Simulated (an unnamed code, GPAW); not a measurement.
**MgAg2S2 (model structure): what the settings do to the optical spectrum**

Aim: to see which settings the spectrum of MgAg2S2 (model structure) depends on. The cell was made here by substitution or stacking, whether or not such a phase is known. It was built so: All Ca replaced by Mg and Cu replaced by Ag in the P-3m1 structure of CaCu2S2. The cell is first relaxed with the unnamed code.

Program: GPAW 26.7.0. Level of theory: DFT, LDA, plane-wave PAW (GPAW data sets), scalar-relativistic, RPA, optical limit. Results are calculated unless marked as measured.

**1. The starting structure**

It takes space group P-3m1 (No. 164, trigonal). The conventional cell has a = 3.891 Å, b = 3.891 Å, c = 6.442 Å, α = 90.00°, β = 90.00°, γ = 120.00°. Nearest to Ag lie 4 S at 2.38 Å. S has 4 Ag at 2.38 Å and 3 Mg at 2.78 Å nearest. Nearest to Mg lie 6 S at 2.78 Å. All Ca replaced by Mg and Cu replaced by Ag in the P-3m1 structure of CaCu2S2. Farther neighbours and most contacts between anions are not listed.

**2. Relaxation**

The structure was built or cut out here, so it is relaxed before any spectrum is computed.

This step: DFT, LDA, plane-wave PAW, default files, scalar-relativistic, relaxation (unnamed code).

input.yaml reads:

```yaml
crystal:
  lattice:
    - [3.8909015, 0.0, 0.0]
    - [-1.94545075, 3.36961954, 0.0]
    - [0.0, 0.0, 6.44171338]
  atoms:
    - { symbol: Ag, position: [0.66666667, 0.33333333, 0.62351] }
    - { symbol: Ag, position: [0.33333333, 0.66666667, 0.37649] }
    - { symbol: S, position: [0.66666667, 0.33333333, 0.2537] }
    - { symbol: S, position: [0.33333333, 0.66666667, 0.7463] }
    - { symbol: Mg, position: [0.0, 0.0, 0.0] }
kpoints:
  mp_grid: { grid: [7, 7, 4] }
scf:
  occupations: { method: fermi_dirac, width: 0.05 }
hamiltonian:
  xc: lda
output:
  forces: true
  stress: true
relax:
  f_tol: 0.02
  max_steps: 50
  cell: {}
```

Launch:

```
$ dft run input.yaml --threads 1 --pin off --max-ram 4096MiB --backend cpu --events-out ev --progress --plain --runs-dir out
```

Numbers of over 12 decimals in the logs are rounded to 6 here.

The program printed:

```text
Engine: dft, aarch64-unknown-linux-gnu
Pseudopotentials: kind: paw
Pseudopotential: Ag, paw, valence charge 19, recommended cutoff 420 eV (normal), Ag.paw
Pseudopotential: S, paw, valence charge 6, recommended cutoff 420 eV (normal), S.paw
Pseudopotential: Mg, paw, valence charge 10, recommended cutoff 420 eV (normal), Mg.paw
Functional definition: SPW92
  exchange = slater_x
[...]
cell:  # Å, volume = 87.9609 Å³
    - [3.913256, 0, 0]
    - [-1.956628, 3.388979, 0]
    - [0, 0, 6.632577]
  atoms:
    - { symbol: Ag, position: [0.666667, 0.333333, 0.615115] }
    - { symbol: Ag, position: [0.333333, 0.666667, 0.384885] }
    - { symbol: S, position: [0.666667, 0.333333, 0.203225] }
    - { symbol: S, position: [0.333333, 0.666667, 0.796775] }
    - { symbol: Mg, position: [0, 0, -8.684775121157595e-19] }
[key lines of the parts left out:]
SCF converged after 5 iterations
Free energy (F): -18559.655868 eV
Fermi energy:    10.699292 eV
P = ⅓ Tr σ = -0.0198 GPa (-0.198 kbar)
```

Run time: 29 s. Hardware: 1 thread of Arm Neoverse V1, shared host; peak memory 0.35 GiB.

Step by step:

```
step  energy less that of the first step (eV)  largest force component (eV/Å)  pressure (GPa)  volume (Å³)
   1                                   0.0000                          3.5658           13.28        84.46
   2                                  -0.9553                          1.1641            3.91        86.12
   3                                  -1.1619                          0.2673            0.58        87.70
   4                                  -1.1829                          0.0624           -0.81        88.84
   5                                  -1.1854                          0.0475            0.42        87.60
   6                                  -1.1861                          0.0232            0.04        87.94
   7                                  -1.1862                          0.0073           -0.02        87.96
  8*                                  -1.1865                          0.0073           -0.02        87.96
```

Relaxation steps marked * repeat the geometry before them on a plane-wave basis chosen anew for their cell, so energy and pressure can jump there.

Forces are held to the 12 operations that the run works with; a distortion that breaks them can't arise in this run.

```
conventional cell, symmetrised  before  after  change
                         a (Å)   3.891  3.913  +0.6 %
                         b (Å)   3.891  3.913  +0.6 %
                         c (Å)   6.442  6.633  +3.0 %
              volume (Å³/atom)   16.89  17.59  +4.1 %
```

The atoms that moved most (Å, as changes of fractional coordinates times the final cell):

```
atom     dx     dy      dz  length
  S3  0.000  0.000  -0.335   0.335
  S4  0.000  0.000   0.335   0.335
 Ag1  0.000  0.000  -0.056   0.056
 Ag2  0.000  0.000   0.056   0.056
```

The relaxed structure:

```
Ag S Mg
1.0
     3.91326    0.00000    0.00000
    -1.95663    3.38898    0.00000
     0.00000    0.00000    6.63258
Ag S Mg
2 2 1
Direct
  0.66667 0.33333 0.61511
  0.33333 0.66667 0.38489
  0.66667 0.33333 0.20323
  0.33333 0.66667 0.79677
  0.00000 0.00000 0.00000
```

The relaxation ends with a largest force component of 0.0073 eV/Å and a pressure of -0.02 GPa.

**3. Ground state**

The self-consistent density comes first; it also tells whether there is a gap, which decides the occupations and the need for a Drude term.

This step: DFT, LDA, plane-wave PAW (GPAW data sets), scalar-relativistic, ground state (GPAW 26.7.0).

gs.py reads:

```python
from ase import Atoms
from ase.dft.bandgap import bandgap
from gpaw import GPAW, PW, FermiDirac

atoms = Atoms(['Ag', 'Ag', 'S', 'S', 'Mg'],
              cell=[[3.91325618, 0.00000000, 0.00000000],
                    [-1.95662809, 3.38897926, 0.00000000],
                    [0.00000000, 0.00000000, 6.63257666]],
              scaled_positions=[[0.66666667, 0.33333333, 0.61511485],
                                [0.33333333, 0.66666667, 0.38488515],
                                [0.66666667, 0.33333333, 0.20322550],
                                [0.33333333, 0.66666667, 0.79677450],
                                [1.00000000, 1.00000000, 1.00000000]],
              pbc=[True, True, True])
atoms.calc = GPAW(mode=PW(400), xc='LDA', kpts={'size': (7, 7, 4), 'gamma': True},
                  occupations=FermiDirac(0.05), maxiter=150, txt='gs.txt')
print('energy (eV)', atoms.get_potential_energy())
print('Fermi level (eV)', atoms.calc.get_fermi_level())
print('valence electrons', atoms.calc.get_number_of_electrons())
print('gap (eV)', bandgap(atoms.calc, output=None)[0])
print('direct gap (eV)', bandgap(atoms.calc, direct=True, output=None)[0])
atoms.calc.write('gs.gpw')
```

Launch:

```
$ OMP_NUM_THREADS=1 python gs.py
```

The program printed:

```text
__  _  _
 | _ |_)|_||  |
 |__||  | ||/\| - 26.7.0

Versions:
  Python: 3.12.14
  ASE:    3.29.0
  Numpy:  2.5.5
  Scipy:  1.18.1
  Libxc:  7.0.0

Input parameters:
  mode=PW(ecut=400.0),
  kpts=MonkhorstPack(size=(7, 7, 4), gamma=True),
  maxiter=150,
  occupations=Occupations(name='fermi-dirac', width=0.05, fixmagmom=False),
  xc=XC(name='LDA')

Diagonalizing LCAO Hamiltonian
Converting LCAO to pw mode

[...]
|         35 |        14.839 |     0.000 |
|        ... |               |           |
|         37 |        14.866 |     0.000 |

Gap: 0.139 eV
Transition (v -> c):
  (s=0, k=16, n=27, [0.14, 0.00, 0.00]) -> (s=0, k=0, n=28, [0.00, 0.00, 0.00])
Direct/indirect transitions are different
Direct gap: 0.413 eV
Transition at: (s=0, k=0, n=27, [0.00, 0.00, 0.00])

--- standard output ---
energy (eV) -21.620432
Fermi level (eV) 6.322515
valence electrons 56.0
gap (eV) 0.139063
direct gap (eV) 0.413267
[key lines of the parts left out:]
Converged in 9 steps
Free energy:     -21.621074
dipole moment: (-2.829862, -4.901464, -9.592663)  # |e|*Ang
```

Read-outs, printed or worked out from the files:

- energy: -21.62 eV
- Fermi energy: 6.323 eV
- electrons: 56

The gap, 0.14 eV, is so small that the occupations stay smeared, and the carriers that the smearing makes get a Drude term.

**4. Bands for the response**

The response needs many more empty bands than the density does.

This step: DFT, LDA, plane-wave PAW (GPAW data sets), scalar-relativistic, bands at fixed density (GPAW 26.7.0).

nscf.py reads:

```python
from ase.dft.bandgap import bandgap
from gpaw import GPAW, FermiDirac

calc = GPAW('gs.gpw').fixed_density(kpts={'size': (12, 12, 6), 'gamma': True}, nbands=64, convergence={'bands': 58},
                                    occupations=FermiDirac(0.05), txt='nscf.txt')
print('gap (eV)', bandgap(calc, output=None)[0])
print('direct gap (eV)', bandgap(calc, direct=True, output=None)[0])
print('top band over the Fermi level (eV)', min(calc.get_eigenvalues(kpt=k)[57] for k in range(len(calc.get_ibz_k_points()))) - calc.get_fermi_level())
calc.write('full.gpw', mode='all')
```

Launch:

```
$ OMP_NUM_THREADS=1 python nscf.py
```

The program printed:

```text
Diagonalizing LCAO Hamiltonian
Converting LCAO to pw mode
convergence criteria:
- Maximum integral of absolute [eigenst]ate change: 4e-08 eV^2 / valence electron
maximum number of iterations: 150

SCF iterations
|iter     |      energy | eigst |  dens |
|iter:   1||             | +2.76 |       |
|iter:   2||             | +1.58 |       |
|iter:   3||             | +0.34 |       |
[...]
|iter:  11||             | -6.73 |       |
|iter:  12||             | -7.31 |       |
|iter:  13||             | -7.72c|       |
SCF steps: 13
  __  _  _
 | _ |_)|_||  |
 |__||  | ||/\| - 26.7.0

Versions:
  Python: 3.12.14
  ASE:    3.29.0
  Numpy:  2.5.5
  Scipy:  1.18.1
  Libxc:  7.0.0

Input parameters:
  mode=PW(ecut=400.0),
  convergence={'bands': 58},
  gpts=array([20, 20, 32]),
  kpts=MonkhorstPack(size=(12, 12, 6), gamma=True),
  maxiter=150,
  nbands=64,
  occupations=Occupations(name='fermi-dirac', width=0.05, fixmagmom=False),
  parallel={},
  xc=XC(name='LDA')

--- standard output ---
gap (eV) 0.123018
direct gap (eV) 0.413267
top band over the Fermi level (eV) 21.775083
```

**5. Dielectric function, RPA**

Transitions between filled and empty bands, summed over the zone, give the optical response, so mesh, band count and broadening shape it.

The induced potential is part of this response.

This step: DFT, LDA, plane-wave PAW (GPAW data sets), scalar-relativistic, RPA, optical limit (GPAW 26.7.0).

df.py reads:

```python
from gpaw.response.df import DielectricFunction

df = DielectricFunction('full.gpw', frequencies={'type': 'nonlinear', 'domega0': 0.03, 'omega2': 8},
                        ecut=80,
                        eta=0.05,
                        nbands=58,
                        rate=0.05,
                        txt='df.txt')
for direction in ['x', 'z']:
    df.get_dielectric_function(xc='RPA', direction=direction, filename=f'df_{direction}.csv')
```

Launch:

```
$ OMP_NUM_THREADS=1 python df.py
```

The program printed:

```text
Using integrator: PointIntegrator
NonLinearFrequencyDescriptor(from 0.000 to 99.342 eV, 540 points)
Nonperiodic BCs:  [False False False]
Using integrator: PointIntegrator
NonLinearFrequencyDescriptor(from 0.000 to 99.342 eV, 540 points)
Nonperiodic BCs:  [False False False]
Using integrator: PointIntegrator

Calculating chi0 body with:
    Ground state adapter containing:
    Number of spins: 1
    Number of kpoints: 864
    Number of irreducible kpoints: 242
    Number of completely occupied states: 25
    Number of partially occupied states: 29

[...]
Integral kind: spectral function wings

Calculating drude chi0 with:
    Number of frequency points:540
    Plasma frequency decay rate: 0.05 eV

    Ground state adapter containing:
    Number of spins: 1
    Number of kpoints: 864
    Number of irreducible kpoints: 242
    Number of completely occupied states: 25
    Number of partially occupied states: 29

Symmetries of q_c:
    Direct symmetries (Uq -> q): 4
    Indirect symmetries (TUq -> q): 0
In total 4 allowed symmetries.

242 groups of equivalent kpoints. 71.990741% reduction.

Integral kind: intraband
Plasma frequency:
[[0.18-0.j 0.  +0.j 0.  +0.j]
 [0.  +0.j 0.18+0.j 0.  -0.j]
 [0.  +0.j 0.  -0.j 0.11+0.j]]
```

The Im ε has structure finer than the step of the table below, so its rows give means over 0.5 eV, whole bins alone (the curve runs from 0.305 to 21.8 eV). Peaks (eV: height): E ∥ x 0.40: 3.97, 2.43: 4.69, 2.90: 5.20, 3.94: 6.48, 4.84: 10.6, 5.17: 9.78, 6.28: 8.97; E ∥ z 0.68: 20.1, 1.01: 8.14, 1.70: 8.15, 3.38: 12.7, 3.76: 10.5, 4.20: 10.0, 6.66: 9.90.

Sum at mesh points, not converged in k. Table of Im ε by photon energy; means over each step:

```
photon energy (eV)  E ∥ x  E ∥ z
               1.0   1.77   5.40
               1.5   1.96   3.50
               2.0   2.30   4.01
               2.5   3.90   3.45
               3.0   4.30   5.80
               3.5   4.27   9.92
               4.0   5.69   8.86
               4.5   8.17   7.94
               5.0   9.29   4.83
               5.5   7.66   4.38
               6.0   7.56   6.66
               6.5   7.44   8.21
               7.0   6.53   8.06
               7.5   6.18   6.65
               8.0   5.18   4.88
               8.5   4.20   4.82
               9.0   3.81   4.01
               9.5   3.13   3.24
              10.0   2.52   2.54
              10.5   2.26   2.10
              11.0   2.07   1.75
              11.5   1.90   1.45
              12.0   1.66   1.46
              12.5   1.38   1.32
              13.0   1.21   1.14
              13.5   1.06   1.14
              14.0  0.992   1.02
              14.5  0.903  0.855
              15.0  0.809  0.799
              15.5  0.763  0.710
              16.0  0.708  0.747
              16.5  0.715  0.741
              17.0  0.657  0.699
              17.5  0.594  0.644
              18.0  0.578  0.630
              18.5  0.618  0.582
              19.0  0.578  0.523
              19.5  0.554  0.506
              20.0  0.519  0.478
              20.5  0.460  0.460
              21.0  0.438  0.423
              21.5  0.426  0.370
```

**6. ALDA kernel**

ALDA on top of RPA lets exchange and correlation respond too.

This step: DFT, LDA, plane-wave PAW (GPAW data sets), scalar-relativistic, linear-response TDDFT with the ALDA kernel, optical limit (GPAW 26.7.0).

Changes to df.py since step 5:

```diff
@@ -8,3 +8,3 @@
                         txt='df.txt')
-for direction in ['x', 'z']:
-    df.get_dielectric_function(xc='RPA', direction=direction, filename=f'df_{direction}.csv')
+for direction in ['x']:
+    df.get_dielectric_function(xc='ALDA', direction=direction, filename=f'df_{direction}.csv')
```

Launch:

```
$ OMP_NUM_THREADS=1 python df.py
```

The program printed:

```text
Using integrator: PointIntegrator
NonLinearFrequencyDescriptor(from 0.000 to 99.342 eV, 540 points)
Nonperiodic BCs:  [False False False]
Using integrator: PointIntegrator
NonLinearFrequencyDescriptor(from 0.000 to 99.342 eV, 540 points)
Nonperiodic BCs:  [False False False]
Using integrator: PointIntegrator

Calculating chi0 body with:
    Ground state adapter containing:
    Number of spins: 1
    Number of kpoints: 864
    Number of irreducible kpoints: 242
    Number of completely occupied states: 25
    Number of partially occupied states: 29

[...]
Integral kind: spectral function wings

Calculating drude chi0 with:
    Number of frequency points:540
    Plasma frequency decay rate: 0.05 eV

    Ground state adapter containing:
    Number of spins: 1
    Number of kpoints: 864
    Number of irreducible kpoints: 242
    Number of completely occupied states: 25
    Number of partially occupied states: 29

Symmetries of q_c:
    Direct symmetries (Uq -> q): 4
    Indirect symmetries (TUq -> q): 0
In total 4 allowed symmetries.

242 groups of equivalent kpoints. 71.990741% reduction.

Integral kind: intraband
Plasma frequency:
[[0.18-0.j 0.  +0.j 0.  +0.j]
 [0.  +0.j 0.18+0.j 0.  -0.j]
 [0.  +0.j 0.  -0.j 0.11+0.j]]
```

The Im ε has structure finer than the step of the table below, so its rows give means over 0.5 eV, whole bins alone (the curve runs from 0.305 to 21.8 eV). Peaks (eV: height): base run 0.40: 3.97, 2.43: 4.69, 2.90: 5.20, 3.94: 6.48, 4.84: 10.6, 5.17: 9.78, 6.28: 8.97; ALDA kernel 0.40: 4.03, 2.43: 5.04, 2.90: 5.51, 3.94: 6.82, 4.65: 11.4, 5.17: 10.1, 6.28: 9.38.

The runs together. The Im ε by photon energy; means over each step:

```
photon energy (eV)  base run  ALDA kernel
               1.0      1.77         1.83
               1.5      1.96         2.06
               2.0      2.30         2.46
               2.5      3.90         4.24
               3.0      4.30         4.56
               3.5      4.27         4.50
               4.0      5.69         6.03
               4.5      8.17         8.81
               5.0      9.29         9.69
               5.5      7.66         7.83
               6.0      7.56         7.93
               6.5      7.44         7.75
               7.0      6.53         6.87
               7.5      6.18         6.39
               8.0      5.18         5.23
               8.5      4.20         4.27
               9.0      3.81         3.79
               9.5      3.13         3.10
              10.0      2.52         2.49
              10.5      2.26         2.24
              11.0      2.07         2.03
              11.5      1.90         1.88
              12.0      1.66         1.63
              12.5      1.38         1.36
              13.0      1.21         1.19
              13.5      1.06         1.06
              14.0     0.992        0.971
              14.5     0.903        0.885
              15.0     0.809        0.805
              15.5     0.763        0.761
              16.0     0.708        0.711
              16.5     0.715        0.725
              17.0     0.657        0.664
              17.5     0.594        0.606
              18.0     0.578        0.591
              18.5     0.618        0.625
              19.0     0.578        0.569
              19.5     0.554        0.540
              20.0     0.519        0.494
              20.5     0.460        0.443
              21.0     0.438        0.427
              21.5     0.426        0.419
```

(Part 1 of 2 ends here.)

[Machine, clock and banner lines and Python warnings are left out of the logs.]

[Logs are printed without paths, hosts, clocks, repeated set-up lines and the standing remarks that a program may print on its own settings, such as how far it seeks lower states.]

[Hosts, paths, dates, database ids (printed as entryN), source tags and the programs' standing remarks are cut or masked in the printed files.]
